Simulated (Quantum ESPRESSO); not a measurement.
# BeS: the gap against the share of exact exchange, part 3 of 3

Aim: the gap of BeS for a series of mixing parameters, and the slope.

Quantum ESPRESSO 7.5; DFT PBE, scalar-relativistic, plane waves, PseudoDojo norm-conserving pseudopotentials, table sr-pbe-0.4.1-standard (the session's first sound run).

So far. Step 7 (Hybrid run, α = 0.2): At α = 0.2 the gap is 4.438 eV, +338 meV from α = 0.15.

The database entry behind the starting cell differs from later determinations by our own check (0.1 to 0.3 % short, probably kX units), so it need not match the best structure at ambient conditions.

## 8. Hybrid run, α = 0.25

Level of this step: DFT PBE0-type hybrid, scalar-relativistic, plane waves, PseudoDojo norm-conserving pseudopotentials, table sr-pbe-0.4.1-standard (Quantum ESPRESSO).

The geometry of step 7 again, with the exact exchange changed.

Input file scf.in:

```
 &control
    calculation='scf',
    prefix='x',
    outdir='./tmp',
    pseudo_dir='./pseudo',
    tprnfor=.false.,
    tstress=.false.,
 /
 &system
    ibrav=0,
    nat=2,
    ntyp=2,
    ecutwfc=88.0,
    input_dft='pbe0',
    occupations='fixed',
    nbnd=7,
    nqx1=4,
    nqx2=4,
    nqx3=4,
    ecutfock=132,
    exx_fraction=0.25,
 /
 &electrons
    conv_thr=1.0d-08,
    mixing_beta=0.7,
    electron_maxstep=100,
 /
ATOMIC_SPECIES
 Be      9.0122  Be.upf
 S      32.0600  S.upf
CELL_PARAMETERS angstrom
     0.000000000    2.425000000    2.425000000
     2.425000000    0.000000000    2.425000000
     2.425000000    2.425000000    0.000000000
ATOMIC_POSITIONS crystal
 Be     0.000000000   0.000000000   0.000000000
 S      0.750000000   0.750000000   0.750000000
K_POINTS automatic
 4 4 4 0 0 0
```

The run is started by

```bash
$ OMP_NUM_THREADS=1 mpirun -n 4 pw.x -nk 4 -in scf.in > scf.out
```

Log:

```text
[banner, memory and clock lines left out]
Program PWSCF v.7.5

     IMPORTANT: XC functional enforced from input :
     Exchange-correlation= PBE0
                           (   6   4   8   4   0   0   0)
     EXX-fraction              =        0.25
     Any further DFT definition will be discarded
     Please, verify this is what you really want

     EXX fraction changed:   0.25
     Message from routine setup :
     BEWARE: nonlinear core correction is not consistent with hybrid XC
[...]
estimated scf accuracy    <          4.0E-10 Ry

     convergence has been achieved in   1 iterations

     Using ACE for calculation of exact exchange
     ACE projected onto     7 (nbndproj) and applied to     7 (nbnd) bands

!!   total energy              =     -49.75286106 Ry
     Harris-Foulkes estimate   =     -49.75286106 Ry
     est. exchange err (dexx)  =          7.9E-10 Ry
     - averaged Fock potential =       4.44611312 Ry
     + Fock energy (ACE)       =      -2.22305879 Ry

     EXX self-consistency reached

     XML data file, charge density, pseudopotentials, collected wavefunctions
```

The job ended after 15 s (4 MPI ranks of Intel Xeon Platinum 8488C (Sapphire Rapids), shared host; peak memory 0.16 GiB; 59 s of CPU time).

At α = 0.25 the gap is 4.778 eV, +340 meV from α = 0.2.

## 9. Hybrid run, α = 0.3

Against step 8, at the same geometry, the exact exchange changes.

Edit scf.in of step 8 so:

```diff
@@ -20,3 +20,3 @@
     ecutfock=132,
-    exx_fraction=0.25,
+    exx_fraction=0.3,
  /
```

Log:

```text
[banner, memory and clock lines left out]
Program PWSCF v.7.5

     IMPORTANT: XC functional enforced from input :
     Exchange-correlation= PBE0
                           (   6   4   8   4   0   0   0)
     EXX-fraction              =        0.25
     Any further DFT definition will be discarded
     Please, verify this is what you really want

     EXX fraction changed:   0.30
     Message from routine setup :
     BEWARE: nonlinear core correction is not consistent with hybrid XC
[...]
estimated scf accuracy    <          3.2E-10 Ry

     convergence has been achieved in   1 iterations

     Using ACE for calculation of exact exchange
     ACE projected onto     7 (nbndproj) and applied to     7 (nbnd) bands

!!   total energy              =     -49.67659883 Ry
     Harris-Foulkes estimate   =     -49.67659883 Ry
     est. exchange err (dexx)  =          5.8E-09 Ry
     - averaged Fock potential =       5.33655862 Ry
     + Fock energy (ACE)       =      -2.66827772 Ry

     EXX self-consistency reached

     XML data file, charge density, pseudopotentials, collected wavefunctions
```

Elapsed: 15 s, on 4 MPI ranks; peak memory 0.16 GiB.

At α = 0.3 the gap is 5.119 eV, +341 meV from α = 0.25.

## 10. Hybrid run, α = 0.35

Against step 9, at the same geometry, the exact exchange changes.

Edit scf.in of step 9 so:

```diff
@@ -20,3 +20,3 @@
     ecutfock=132,
-    exx_fraction=0.3,
+    exx_fraction=0.35,
  /
```

Log:

```text
[banner, memory and clock lines left out]
Program PWSCF v.7.5

     IMPORTANT: XC functional enforced from input :
     Exchange-correlation= PBE0
                           (   6   4   8   4   0   0   0)
     EXX-fraction              =        0.25
     Any further DFT definition will be discarded
     Please, verify this is what you really want

     EXX fraction changed:   0.35
     Message from routine setup :
     BEWARE: nonlinear core correction is not consistent with hybrid XC
[...]
estimated scf accuracy    <          5.6E-11 Ry

     convergence has been achieved in   1 iterations

     Using ACE for calculation of exact exchange
     ACE projected onto     7 (nbndproj) and applied to     7 (nbnd) bands

!!   total energy              =     -49.60049589 Ry
     Harris-Foulkes estimate   =     -49.60049589 Ry
     est. exchange err (dexx)  =          2.4E-09 Ry
     - averaged Fock potential =       6.22736272 Ry
     + Fock energy (ACE)       =      -3.11368272 Ry

     EXX self-consistency reached

     XML data file, charge density, pseudopotentials, collected wavefunctions
```

It took 17 s on 4 MPI ranks; peak memory 0.16 GiB; 65 s of CPU time.

At α = 0.35 the gap is 5.463 eV, +343 meV from α = 0.3.

## 11. Hybrid run, α = 0.4

The geometry of step 10 again, with the exact exchange changed.

Edit scf.in of step 10 so:

```diff
@@ -20,3 +20,3 @@
     ecutfock=132,
-    exx_fraction=0.35,
+    exx_fraction=0.4,
  /
```

Log:

```text
[banner, memory and clock lines left out]
Program PWSCF v.7.5

     IMPORTANT: XC functional enforced from input :
     Exchange-correlation= PBE0
                           (   6   4   8   4   0   0   0)
     EXX-fraction              =        0.25
     Any further DFT definition will be discarded
     Please, verify this is what you really want

     EXX fraction changed:   0.40
     Message from routine setup :
     BEWARE: nonlinear core correction is not consistent with hybrid XC
[...]
estimated scf accuracy    <          1.1E-10 Ry

     convergence has been achieved in   1 iterations

     Using ACE for calculation of exact exchange
     ACE projected onto     7 (nbndproj) and applied to     7 (nbnd) bands

!!   total energy              =     -49.52454882 Ry
     Harris-Foulkes estimate   =     -49.52454882 Ry
     est. exchange err (dexx)  =          4.8E-09 Ry
     - averaged Fock potential =       7.11851053 Ry
     + Fock energy (ACE)       =      -3.55925754 Ry

     EXX self-consistency reached

     XML data file, charge density, pseudopotentials, collected wavefunctions
```

The job ended after 16 s (4 MPI ranks; peak memory 0.16 GiB; 65 s of CPU time).

At α = 0.4 the gap is 5.808 eV, +345 meV from α = 0.35.

## 12. Hybrid run, α = 0.45

Against step 11, at the same geometry, the exact exchange changes.

Edit scf.in of step 11 so:

```diff
@@ -20,3 +20,3 @@
     ecutfock=132,
-    exx_fraction=0.4,
+    exx_fraction=0.45,
  /
```

Log:

```text
[banner, memory and clock lines left out]
Program PWSCF v.7.5

     IMPORTANT: XC functional enforced from input :
     Exchange-correlation= PBE0
                           (   6   4   8   4   0   0   0)
     EXX-fraction              =        0.25
     Any further DFT definition will be discarded
     Please, verify this is what you really want

     EXX fraction changed:   0.45
     Message from routine setup :
     BEWARE: nonlinear core correction is not consistent with hybrid XC
[...]
estimated scf accuracy    <          1.3E-10 Ry

     convergence has been achieved in   1 iterations

     Using ACE for calculation of exact exchange
     ACE projected onto     7 (nbndproj) and applied to     7 (nbnd) bands

!!   total energy              =     -49.44875437 Ry
     Harris-Foulkes estimate   =     -49.44875437 Ry
     est. exchange err (dexx)  =          9.5E-09 Ry
     - averaged Fock potential =       8.00998756 Ry
     + Fock energy (ACE)       =      -4.00499377 Ry

     EXX self-consistency reached

     XML data file, charge density, pseudopotentials, collected wavefunctions
```

Run time: 17 s. Hardware: 4 MPI ranks; peak memory 0.16 GiB; 66 s of CPU time.

At α = 0.45 the gap is 6.154 eV, +346 meV from α = 0.4.

## 13. What came out

```
α = 0.01 : gap 3.167 eV
α = 0.05 : gap 3.432 eV
α = 0.1  : gap 3.765 eV
α = 0.15 : gap 4.101 eV
α = 0.2  : gap 4.438 eV
α = 0.25 : gap 4.778 eV
α = 0.3  : gap 5.119 eV
α = 0.35 : gap 5.463 eV
α = 0.4  : gap 5.808 eV
α = 0.45 : gap 6.154 eV
```

The gap grows almost linearly with the share α of exact exchange: E_g = 3.09 eV + 6.79 eV · α, with a largest miss of 11 meV. The exchange is unscreened, so its long-range part is mixed in too and converges slowly with the mesh. The gap is read on the 4×4×4 mesh, with exchange summed on 4×4×4 points; an extremum off the mesh would lower it, and a coarse exchange sum shifts gap and slope. Total energies of these runs are not comparable with the semilocal one. The pseudopotentials and their core corrections were made with PBE.

[Launcher and loader lines and one remark on files are left out of these logs.]

[Logs are printed without paths, hosts, clocks, repeated set-up lines and the standing remarks that a program may print on its own settings, such as how far it seeks lower states.]

[Hosts, paths, dates, database ids (printed as entryN), source tags and the programs' standing remarks are cut or masked in the printed files.]
